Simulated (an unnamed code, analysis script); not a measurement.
# Easy axis and orbital moments of MnTlO2

Aim: the energy of MnTlO2 against the direction of its moments, and how it hangs on mesh and method.

Method: PBE with U = 4 eV on Mn d (ortho-atomic projectors), PAW set soft_1, in the unnamed code.

## (1) Set-up

Symmetry: P-3m1, No. 164, trigonal system. Conventional cell: a = 3.611 Å, b = 3.611 Å, c = 6.983 Å, α = 90.00°, β = 90.00°, γ = 120.00°. Mn has 6 O at 2.45 Å nearest. Tl has 6 O at 3.04 Å nearest. Nearest to O lie 3 Mn at 2.45 Å. Invented: TlCrTe2 (P-3m1) with Mn for Cr, O for Te. Farther neighbours and most contacts between anions are not listed.

The cell was made by swapping elements in a known structure type, so the compound is hypothetical in this form.

## (2) Starting state

The work starts on two spin channels, which tell the size of the moments.

File input.yaml:

```yaml
crystal:
  lattice:
    - [3.610625, 0.0, 0.0]
    - [-1.805312, 3.126893, 0.0]
    - [0.0, 0.0, 6.983358]
  atoms:
    - { symbol: Mn, position: [0.0, 0.0, 0.5], spin: 4.5 }
    - { symbol: Tl, position: [0.0, 0.0, 0.0] }
    - { symbol: O, position: [0.66666667, 0.33333333, 0.68330262] }
    - { symbol: O, position: [0.33333333, 0.66666667, 0.31669738] }
magnetization:
  spin_polarized: true
kpoints:
  mp_grid: { grid: [6, 6, 3] }
hamiltonian:
  xc: pbe
  hubbard:
    projectors: ortho-atomic
    sites: [{ species: Mn, l: d, u_eff: 4.0 }]
  pseudopotentials: { kind: paw, paw: { folder: soft_1 } }
scf:
  occupations: { method: fermi_dirac, width: 0.02 }
  max_iter: 120
  convergence: { dr2_threshold: 1.0e-08 }
```

Started as:

```sh
$ dft run input.yaml --threads 2 --pin off --max-ram 5120MiB --backend cpu --events-out ev --progress --plain --runs-dir out
```

Numbers of over 12 decimals in the logs are rounded to 6 here.

The log of the run:

```text
Engine: dft, x86_64-unknown-linux-gnu
Pseudopotentials: kind: paw
Pseudopotential: Mn, paw, valence charge 15, recommended cutoff 420 eV (normal), soft_1/Mn.paw
Pseudopotential: Tl, paw, valence charge 13, recommended cutoff 420 eV (normal), soft_1/Tl.paw
Pseudopotential: O, paw, valence charge 6, recommended cutoff 420 eV (normal), soft_1/O.paw
Functional definition: PBE
  parameter kappa = 0.804
  parameter beta = 0.066725
  exchange = pbe_x(kappa = kappa, mu = beta*pi^2/3)
  correlation = pbe_c(beta = beta)
Crystal: 4 atoms, lattice volume = 78.842 Å³
Basis set: ecut = 420 eV, 1535 PW (Γ)
Bands: 27, of which v1, the nominal top of the filled ones, is band 20 counted from 1 (19 counted from 0)
Symmetry: 12 space group operations
Space group: P-3m1 (ITA 164), of the structure as read, at distance tolerance 4.3e-5 Å
Magnetic group: BNS 164.85 (UNI 1315), of the structure as read, at distance tolerance 4.3e-5 Å
k-points: 17 of 108
Non-local potential: Mn, projectors of the file, l = 0: 3, l = 1: 2, l = 2: 3, l = 3: 1
Non-local potential: Tl, projectors of the file, l = 0: 2, l = 1: 2, l = 2: 2, l = 3: 1
Non-local potential: O, projectors of the file, l = 0: 2, l = 1: 2, l = 2: 1
PAW form: soft (Blöchl's): semilocal exchange-correlation on the pseudo side does not see the compensation charge
PAW one-centre angular grid: Mn, 590 points (default); XC on 64 Gauss nodes
PAW one-centre angular grid: Tl, 590 points (default); XC on 64 Gauss nodes
PAW one-centre angular grid: O, 110 points (default); XC on 64 Gauss nodes
Initial density: superposition of atomic densities (chi_scale 0.1, normalization cell, long waves kept (reshape's long-wave potential 0.64 eV rms))
Starting moments: Σ|m| = 4.5 μB on 1 of 4 sites
Initial wavefunctions: pseudopotential atomic-orbital guess
Functional: x = pbe(κ = 0.804, μ = 0.219515), c = pbe(β = 0.066725)
SCF iter   1: F=—  HF=-16478.441789 eV  |F-HF|=—  |Δ(HF+E_count)|=         —  Δρ=8.62e-2 (↑8.62e-2 ↓7.22e-2)  dr2=2.02e1  dr2_m=1.04e-1  M=4.161 μB ∫|m|=4.702 μB  β_m=1.00  ethr=3.10e-3  ⟨swp⟩=5.4  Hψ=3543  notcnv=0
preconditioner: auto → Kerker (q_TF=auto, 2.437 Å⁻¹)  [metal: Δε(μ)=0.023 eV  Ē_g=10.931 eV  σ=0.020 eV  W_gap=0.28  n_scr=22 (ndim 8)  ℏωp=23.7 eV  f_vac=0.006  D(μ)=2.53/eV (n_scr^D=22)]
spin=Collinear: Kerker preconditioning applied to the charge; magnetization (m = ρ↑ − ρ↓) channel mixes plain (no charge-response kernel on spin).
SCF iter   2: F=—  HF=-16476.145078 eV  |F-HF|=—  |Δ(HF+E_count)|=    2.30e0  Δρ=2.80e-2 (↑2.80e-2 ↓2.06e-2)  dr2=1.03e0  dr2_m=3.15e-1  M=4.000 μB ∫|m|=5.434 μB  β_m=1.00  ethr=3.10e-3  ⟨swp⟩=3.0  Hψ=2194  notcnv=0  defer=30
SCF iter   3: F=—  HF=-16476.085058 eV  |F-HF|=—  |Δ(HF+E_count)|=   6.00e-2  Δρ=1.05e-2 (↑1.05e-2 ↓1.00e-2)  dr2=6.47e-1  dr2_m=1.20e-2  M=4.000 μB ∫|m|=5.602 μB  β_m=1.00  ethr=2.57e-3  ⟨swp⟩=1.8  Hψ=1306  notcnv=0  defer=28
SCF iter   4: F=—  HF=-16476.064614 eV  |F-HF|=—  |Δ(HF+E_count)|=   2.04e-2  Δρ=4.59e-3 (↑4.59e-3 ↓4.48e-3)  dr2=1.30e-1  dr2_m=1.24e-3  M=4.000 μB ∫|m|=5.646 μB  β_m=0.30  ethr=1.62e-3  ⟨swp⟩=2.2  Hψ=1620  notcnv=0  defer=28
Mixer restart at iter 4: flushing history
spin-set hold released at iteration 4 (site moments contracting): the magnetisation degrees of freedom join the quasi-Newton model from the next iteration; the mixer history was flushed
SCF iter   5: F=—  HF=-16476.105429 eV  |F-HF|=—  |Δ(HF+E_count)|=   4.08e-2  Δρ=3.77e-3 (↑3.77e-3 ↓3.44e-3)  dr2=1.03e-1  dr2_m=1.39e-3  M=4.000 μB ∫|m|=5.668 μB  β_m=0.65  ethr=3.24e-4  ⟨swp⟩=2.1  Hψ=1304  notcnv=0  defer=25
SCF iter   6: F=—  HF=-16476.142464 eV  |F-HF|=—  |Δ(HF+E_count)|=   3.70e-2  Δρ=2.36e-3 (↑2.36e-3 ↓1.61e-3)  dr2=2.83e-2  dr2_m=1.33e-3  M=4.000 μB ∫|m|=5.740 μB  β_m=0.69  ethr=2.57e-4  ⟨swp⟩=2.9  Hψ=1653  notcnv=0  defer=26
SCF iter   7: F=—  HF=-16476.139400 eV  |F-HF|=—  |Δ(HF+E_count)|=   3.06e-3  Δρ=9.31e-4 (↑7.96e-4 ↓9.31e-4)  dr2=1.36e-2  dr2_m=1.03e-4  M=4.000 μB ∫|m|=5.750 μB  β_m=0.74  ethr=7.08e-5  ⟨swp⟩=2.0  Hψ=1407  notcnv=0  defer=26
SCF iter   8: F=—  HF=-16476.137057 eV  |F-HF|=—  |Δ(HF+E_count)|=   2.34e-3  Δρ=9.22e-4 (↑4.54e-4 ↓9.22e-4)  dr2=2.77e-3  dr2_m=6.27e-5  M=4.000 μB ∫|m|=5.762 μB  β_m=0.72  ethr=3.41e-5  ⟨swp⟩=2.0  Hψ=1319  notcnv=0  defer=27
SCF iter   9: F=—  HF=-16476.136680 eV  |F-HF|=—  |Δ(HF+E_count)|=   3.77e-4  Δρ=7.14e-4 (↑7.14e-4 ↓2.05e-4)  dr2=5.46e-4  dr2_m=9.60e-5  M=4.000 μB ∫|m|=5.758 μB  β_m=0.80  ethr=6.93e-6  ⟨swp⟩=2.0  Hψ=1293  notcnv=0  defer=27
SCF iter  10: F=—  HF=-16476.136686 eV  |F-HF|=—  |Δ(HF+E_count)|=   6.33e-6  Δρ=1.90e-4 (↑1.90e-4 ↓1.61e-4)  dr2=6.71e-5  dr2_m=1.47e-5  M=4.000 μB ∫|m|=5.754 μB  β_m=0.90  ethr=1.36e-6  ⟨swp⟩=2.1  Hψ=1357  notcnv=0  defer=27
SCF iter  11: F=—  HF=-16476.136693 eV  |F-HF|=—  |Δ(HF+E_count)|=   7.06e-6  Δρ=4.93e-5 (↑4.93e-5 ↓2.90e-5)  dr2=1.84e-6  dr2_m=5.59e-7  M=4.000 μB ∫|m|=5.751 μB  β_m=0.95  ethr=1.68e-7  ⟨swp⟩=2.0  Hψ=1200  notcnv=0  defer=27
SCF iter  12: F=—  HF=-16476.136695 eV  |F-HF|=—  |Δ(HF+E_count)|=   2.28e-6  Δρ=1.63e-5 (↑1.56e-5 ↓1.63e-5)  dr2=6.17e-7  dr2_m=5.14e-8  M=4.000 μB ∫|m|=5.751 μB  β_m=0.97  ethr=4.60e-9  ⟨swp⟩=2.2  Hψ=1289  notcnv=0  defer=27
SCF iter  13: F=—  HF=-16476.136696 eV  |F-HF|=—  |Δ(HF+E_count)|=   3.60e-7  Δρ=3.46e-6 (↑3.46e-6 ↓2.95e-6)  dr2=3.81e-8  dr2_m=1.70e-9  M=4.000 μB ∫|m|=5.750 μB  β_m=0.99  ethr=1.54e-9  ⟨swp⟩=2.2  Hψ=1265  notcnv=0  defer=27
SCF iter  14: F=-16476.136696 eV  HF=-16476.136696 eV  |F-HF|=3.33e-9  |Δ(HF+E_count)|=   3.58e-8  Δρ=1.21e-6 (↑1.21e-6 ↓9.53e-7)  dr2=5.31e-9  dr2_m=1.70e-10  M=4.000 μB ∫|m|=5.750 μB  ethr=2.50e-11  ⟨swp⟩=2.6  Hψ=1805  notcnv=0
SCF 1 converged in 14 iterations: F = -16476.136696 eV  dr2 = 5.31e-9
  greatest PAW one-centre occupation: 1.000 electrons in one spin orbital (limit 2), on the Mn atom at site 0 (counted from 0), in its partial waves of l = 1
SCF converged after 14 iterations
Magnetization: 4.0000 μB (22.0000 up, 18.0000 down)
Absolute magnetization: 5.7474 μB (∫|ρ↑−ρ↓|, with the PAW one-centre terms)
Spin contamination: 0.7286 ħ² per cell (⟨S²⟩ above its minimum at these occupations)
Per-site moments (μB) at R_I (Å): [(4.401426, 1.009076), (-0.00375644, 1.253672), (-0.420642, 1.009076), (-0.420642, 1.009076)]
Free energy (F): -16476.136696 eV
Harris-Foulkes:  -16476.136696 eV  (|F-HF|=3.33e-9)
Internal energy: -16476.132480 eV  (E = F + TS)
E sigma→0 (E₀):  -16476.134588 eV
Entropy (-TS):   -0.004215 eV (-1.054 meV/atom)
Fermi energy:    5.703023 eV
--- Per-component energies (eV) ---
  E_band       = -431.745161
  E_kinetic    = 896.705769
  E_local      = -4475.572356  (includes V_loc(G=0)·N_el)
  E_nonlocal   = 884.442116
  E_hartree    = 1690.907917
  E_xc         = -430.619362
  E_vxc        = -434.562100  (∫ρ·V_xc dr)
  E_hubbard    = 0.579267  (on-site DFT+U / exact-exchange correction)
  E_vhub       = -9.034066  (the Hubbard potential's part of the band-sum identity)
  E_paw        = -11837.490396  (= ΣΔE_a)
  E_vpaw       = -675.545642  (= ΣTr[D̂ρ^β])
  E_aug_tail   = 0.001494  (compensation charges beyond the density's cutoff)
  E_ewald      = -3205.086929
  E_smearing   = -0.004215  (= −TS)
  E_closure    = -0.000000  (closes the sum)
  Σ components = -16476.136696   (vs F -16476.136696, Δ=0.00e0)
Occupation matrices written to <dir>
```

Elapsed: 3.1 s, on 2 threads of AMD EPYC 7R32 (Zen 2), shared host; peak memory 0.4 GiB; 5.5 s of CPU time.

Spin moment in the atom's sphere by atom:

```csv
atom,spin moment in the atom's sphere (μB)
Mn1,4.40
Tl2,0.00
O3,-0.42
O4,-0.42
```

Tables count atoms from 1; parts of the log count from 0.

The run ends ferromagnetic on the main sites, with smaller opposed moments on others, with a net moment of 4 μB a cell. With one Mn atom carrying the moment, parallel order of its images is forced by the cell, not found.

## (3) The same state on a denser mesh

Levels at the Fermi energy are partly filled, so moments and energy differences can hang on the k-mesh, and the state is solved again on a denser one.

input.yaml, the sections that differ from step 2:

```yaml
crystal:
  lattice:
    - [3.610625, 0.0, 0.0]
    - [-1.805312, 3.126893, 0.0]
    - [0.0, 0.0, 6.983358]
  atoms:
    - { symbol: Mn, position: [0.0, 0.0, 0.5], spin: 4.4 }
    - { symbol: Tl, position: [0.0, 0.0, 0.0] }
    - { symbol: O, position: [0.66666667, 0.33333333, 0.68330262] }
    - { symbol: O, position: [0.33333333, 0.66666667, 0.31669738] }
kpoints:
  mp_grid: { grid: [12, 12, 6] }
basis:
  ecutwfc: 420.0
checkpoint:
  read: start
  write: ck
  compress: false
  write_wavefunctions: false
  write_every: 100000
# magnetization, hamiltonian, scf: as in step 2
```

The log of the run:

```text
[...]
Absolute magnetization: 5.7445 μB (∫|ρ↑−ρ↓|, with the PAW one-centre terms)
[...]
Per-site moments (μB) at R_I (Å): [(4.402300, 1.009076), (-0.00646233, 1.253672), (-0.418920, 1.009076), (-0.418920, 1.009076)]
Free energy (F): -16476.130855 eV
[...]
Internal energy: -16476.127013 eV  (E = F + TS)
E sigma→0 (E₀):  -16476.128934 eV
Entropy (-TS):   -0.003842 eV (-0.960 meV/atom)
Fermi energy:    5.712157 eV
[...]
Occupation matrices written to <dir>
[key lines of the parts left out:]
SCF converged after 8 iterations
Magnetization: 4.0000 μB (22.0000 up, 18.0000 down)
```

The job ended after 10 s (2 threads; peak memory 0.65 GiB).

Spin moment in the atom's sphere by atom:

```csv
atom,spin moment in the atom's sphere (μB)
Mn1,4.40
Tl2,-0.01
O3,-0.42
O4,-0.42
```

The run ends ferromagnetic on the main sites, with smaller opposed moments on others, with a net moment of 4 μB a cell, against 4 μB on the first mesh.

The folder named start holds the saved collinear state.

## (4) Moments along [001], mesh 8×8×4

Spin–orbit coupling ties the moments to the lattice. One self-consistent run is made for each direction, alike in all else, and the energies are subtracted.

File input.yaml:

```yaml
crystal:
  lattice:
    - [3.610625, 0.0, 0.0]
    - [-1.805312, 3.126893, 0.0]
    - [0.0, 0.0, 6.983358]
  atoms:
    - { symbol: Mn, position: [0.0, 0.0, 0.5], spin: 4.4, spin_axis: [0.0, 0.0, 1.0] }
    - { symbol: Tl, position: [0.0, 0.0, 0.0] }
    - { symbol: O, position: [0.66666667, 0.33333333, 0.68330262] }
    - { symbol: O, position: [0.33333333, 0.66666667, 0.31669738] }
kpoints:
  mp_grid: { grid: [8, 8, 4] }
hamiltonian:
  xc: pbe
  hubbard:
    projectors: ortho-atomic
    sites: [{ species: Mn, l: d, u_eff: 4.0 }]
  noncollinear_xc: locally_collinear
  pseudopotentials: { kind: paw_fr, paw: { folder: soft_1 } }
scf:
  occupations: { method: fermi_dirac, width: 0.02 }
  max_iter: 120
  convergence: { dr2_threshold: 1.0e-08 }
basis:
  ecutwfc: 420.0
magnetization:
  noncollinear: true
  spin_orbit: true
output:
  hubbard: { sites: [{ species: Mn, l: d }] }
```

Started as:

```sh
$ dft run input.yaml --threads 1 --pin off --max-ram 2560MiB --backend cpu --events-out ev --progress --plain --runs-dir out
```

The log of the run:

```text
[...]
Crystal: 4 atoms, lattice volume = 78.842 Å³
Basis set: ecut = 420 eV, 1535 PW (Γ)
Bands: 48, of which v1, the nominal top of the filled ones, is band 40 counted from 1 (39 counted from 0)
Symmetry: 6 space group operations + 6 with time reversal
[...]
k-points: 35 of 256 (time reversal used)
Projection manifold: j_resolved (fully-relativistic pseudo-atomic orbitals)
[...]
Starting moments: Σ|m| = 4.4 μB on 1 of 4 sites
[...]
SCF iter   1: F=—  HF=-16514.521732 eV  |F-HF|=—  |Δ(HF+E_count)|=         —  Δρ=1.64e-1  dr2=2.25e1  dr2_m=1.23e-1  ethr=3.10e-3  |M|=4.10e0 ∫|m|=4.68e0 μB  |m|>n=0.0e0 m-floor=0.0e0 τ_xc=1.6e-32  β_m=1.00  ⟨swp⟩=6.2  Hψ=7081  notcnv=0
[...]
spin=Noncollinear: Kerker preconditioning applied to the charge; magnetization (m_x, m_y, m_z) channels mix plain (no charge-response kernel on spin).
SCF iter   2: F=—  HF=-16512.016311 eV  |F-HF|=—  |Δ(HF+E_count)|=    2.51e0  Δρ=4.36e-2  dr2=1.09e0  dr2_m=3.44e-1  ethr=3.10e-3  |M|=4.00e0 ∫|m|=5.42e0 μB  |m|>n=0.0e0 m-floor=0.0e0 τ_xc=6.5e-20  β_m=1.00  ⟨swp⟩=3.5  Hψ=3798  notcnv=0  defer=74
[...]
spin=Noncollinear: Resta preconditioning applied to the charge; magnetization (m_x, m_y, m_z) channels mix plain (no charge-response kernel on spin).
SCF iter   3: F=—  HF=-16511.912907 eV  |F-HF|=—  |Δ(HF+E_count)|=   1.03e-1  Δρ=1.86e-2  dr2=5.69e-1  dr2_m=1.23e-2  ethr=2.71e-3  |M|=3.99e0 ∫|m|=5.59e0 μB  |m|>n=0.0e0 m-floor=0.0e0 τ_xc=1.0e-19  β_m=1.00  ⟨swp⟩=2.0  Hψ=2135  notcnv=0  defer=81
[...]
SCF iter  14: F=-16512.023966 eV  HF=-16512.023966 eV  |F-HF|=1.29e-8  |Δ(HF+E_count)|=   5.03e-8  Δρ=1.60e-6  dr2=3.79e-10  dr2_m=5.95e-10  ethr=8.12e-12  |M|=4.00e0 ∫|m|=5.76e0 μB  |m|>n=0.0e0 m-floor=0.0e0 τ_xc=2.0e-19  ⟨swp⟩=1.1  Hψ=5011  notcnv=0
SCF 1 converged in 14 iterations: F = -16512.023966 eV  dr2 = 3.79e-10
[...]
SCF converged after 14 iterations
Stability not checked: this state was not tested for a lower state beside it, because this non-collinear magnet's GGA is evaluated by the locally collinear projection, under which the energy is not smooth in the magnetisation (locally_collinear_gga; see scf.lower_state_search)
an eigenvalue changed by more than its tolerance at an iteration that met the thresholds in force, so the SCF went on 1 time: the last check found none over its tolerance
Magnetization: |M| = 3.9950 μB,  M = (+0.0000, -0.0000, +3.9950) μB
Absolute magnetization: 5.7545 μB (∫|m|, with the PAW one-centre terms)
  site 0: m = (+0.0000, -0.0000, +4.4011) μB, |m| = 4.4011 μB  (R = 1.01 Å)
  site 1: m = (-0.0000, +0.0000, -0.0054) μB, |m| = 0.0054 μB  (R = 1.25 Å)
  site 2: m = (-0.0000, +0.0000, -0.4230) μB, |m| = 0.4230 μB  (R = 1.01 Å)
  site 3: m = (-0.0000, +0.0000, -0.4230) μB, |m| = 0.4230 μB  (R = 1.01 Å)
Free energy (F): -16512.023966 eV
[...]
Internal energy: -16512.021905 eV  (E = F + TS)
E sigma→0 (E₀):  -16512.022935 eV
Entropy (-TS):   -0.002061 eV (-0.515 meV/atom)
Fermi energy:    5.680891 eV
[...]
--- Hubbard shell moments (per corrected site; Tr N, ν in electrons; μ in μ_B) ---
  shell 0: Tr N=5.0966  μ_S=(-0.0000, -0.0000, +4.6946)  μ_L=(+0.0000, -0.0000, -0.0007)  μ=(+0.0000, -0.0000, +4.6939)  ν=0.0314 along (-0.000, -0.000, +1.000)
--- Band table (eV; the first three rows and the last of 35) ---
  k-point 0: bands = [... 36 lower, 4.5600, 5.1508, 5.1806, 5.8726, 5.8795, 8.7780, 8.8554, 9.5296, ... 4 higher]
  k-point 1: bands = [... 36 lower, 5.1119, 5.1719, 5.1982, 5.8555, 5.8655, 7.8009, 7.9985, 9.8314, ... 4 higher]
  k-point 2: bands = [... 36 lower, 5.2090, 5.2165, 5.8219, 5.8371, 5.8507, 6.9737, 7.3704, 9.8241, ... 4 higher]
  k-point 34: bands = [... 36 lower, 4.1509, 4.7726, 5.1026, 5.4376, 5.6046, 7.5484, 7.6328, 9.2025, ... 4 higher]
Occupation matrices written to <dir>
--- Occupation matrices: 1 shell (run DFT+U table (ortho-atomic); ε = 4.44e-4) ---
  Mn0 d_3D: site group D3d (-3m)
  Mn0 d_3D spinor Tr n = 5.0966  λ = 0.018 0.018 0.018 0.073 0.073 0.951 0.953 0.996 0.998 0.998  [3× z2 0.33 (T2g 1.00) E1/2g(0.67) | 2× xz 0.29 (Eg 0.99) E1/2g(0.50) | xz 0.30 (Eg 0.99) E1/2g(1.00) | xz 0.31 (Eg 1.00) E3/2g(1.00) | z2 1.00 (T2g 1.00) E1/2g(1.00) | 2× x2-y2 0.30 (T2g 1.00) E1/2g(0.50)]
  Tr n, λ and their labels are of the run-group-symmetrised matrices; stabiliser: 12 of 24 elements of G0×{1,Θ} (closed), max defect 2.6e-15 at τ = 9.4e-5
```

The job ended after 76 s (1 thread; peak memory 0.76 GiB).

It ends ferromagnetic, with 4.40 μB on the largest site.

Orbital moment of the d or f shell by atom:

```csv
atom,x (μB),y (μB),z (μB),size
Mn1,0.0000,0.0000,-0.0007,0.0007
```

## (5) Moments along [100], mesh 8×8×4

input.yaml: that of step 4 with these lines changed.

```diff
@@ -6,3 +6,3 @@
   atoms:
-    - { symbol: Mn, position: [0.0, 0.0, 0.5], spin: 4.4, spin_axis: [0.0, 0.0, 1.0] }
+    - { symbol: Mn, position: [0.0, 0.0, 0.5], spin: 4.4, spin_axis: [1.0, 0.0, 0.0] }
     - { symbol: Tl, position: [0.0, 0.0, 0.0] }
```

The log of the run:

```text
[...]
Crystal: 4 atoms, lattice volume = 78.842 Å³
Basis set: ecut = 420 eV, 1535 PW (Γ)
Bands: 48, of which v1, the nominal top of the filled ones, is band 40 counted from 1 (39 counted from 0)
Symmetry: 4 space group operations
[...]
k-points: 78 of 256
Projection manifold: j_resolved (fully-relativistic pseudo-atomic orbitals)
[...]
k-point 2: bands = [... 36 lower, 5.2044, 5.2120, 5.8221, 5.8439, 5.8439, 6.9741, 7.3700, 9.8166, ... 4 higher]
  k-point 77: bands = [... 36 lower, 4.3092, 4.6646, 4.6978, 5.4569, 5.8259, 7.9733, 8.0433, 9.4531, ... 4 higher]
Occupation matrices written to <dir>
--- Occupation matrices: 1 shell (run DFT+U table (ortho-atomic); ε = 5.43e-4) ---
  Mn0 d_3D: site group D3d (-3m)
[...]
[key lines of the parts left out:]
SCF converged after 14 iterations
Magnetization: |M| = 3.9948 μB,  M = (+3.9948, -0.0000, -0.0000) μB
Free energy (F): -16512.023829 eV
Fermi energy:    5.680229 eV
```

Run time: 2.5 min. Hardware: 1 thread; peak memory 1.1 GiB.

It ends ferromagnetic, with 4.40 μB on the largest site, 0.137 meV from the first direction.

## (6) Moments along [120], mesh 8×8×4

input.yaml: that of step 5 with these lines changed.

```diff
@@ -6,3 +6,3 @@
   atoms:
-    - { symbol: Mn, position: [0.0, 0.0, 0.5], spin: 4.4, spin_axis: [1.0, 0.0, 0.0] }
+    - { symbol: Mn, position: [0.0, 0.0, 0.5], spin: 4.4, spin_axis: [0.0, 1.0, 0.0] }
     - { symbol: Tl, position: [0.0, 0.0, 0.0] }
```

The log of the run:

```text
[...]
Crystal: 4 atoms, lattice volume = 78.842 Å³
Basis set: ecut = 420 eV, 1535 PW (Γ)
Bands: 48, of which v1, the nominal top of the filled ones, is band 40 counted from 1 (39 counted from 0)
Symmetry: 2 space group operations + 2 with time reversal
[...]
k-points: 78 of 256 (time reversal used)
Projection manifold: j_resolved (fully-relativistic pseudo-atomic orbitals)
[...]
k-point 2: bands = [... 36 lower, 5.2044, 5.2120, 5.8220, 5.8439, 5.8439, 6.9741, 7.3701, 9.8166, ... 4 higher]
  k-point 77: bands = [... 36 lower, 4.3096, 4.6644, 4.6981, 5.4569, 5.8260, 7.9572, 8.0605, 9.4427, ... 4 higher]
Occupation matrices written to <dir>
--- Occupation matrices: 1 shell (run DFT+U table (ortho-atomic); ε = 4.58e-4) ---
  Mn0 d_3D: site group D3d (-3m)
[...]
[key lines of the parts left out:]
SCF converged after 14 iterations
Magnetization: |M| = 3.9948 μB,  M = (+0.0000, +3.9948, +0.0000) μB
Free energy (F): -16512.023829 eV
Fermi energy:    5.680219 eV
```

It took 2.4 min on 1 thread; peak memory 1.1 GiB.

It ends ferromagnetic, with 4.40 μB on the largest site, 0.136 meV from the first direction.

(Continued in part 2 of 2.)

[Logs and program files are shortened in this print: banners, set-up blocks, solver, clock and traceback lines can be left out without a mark of their own.]

[Logs are printed without paths, hosts, clocks, repeated set-up lines and the standing remarks that a program may print on its own settings, such as how far it seeks lower states.]

[Hosts, paths, dates, database ids (printed as entryN), source tags and the programs' standing remarks are cut or masked in the printed files.]
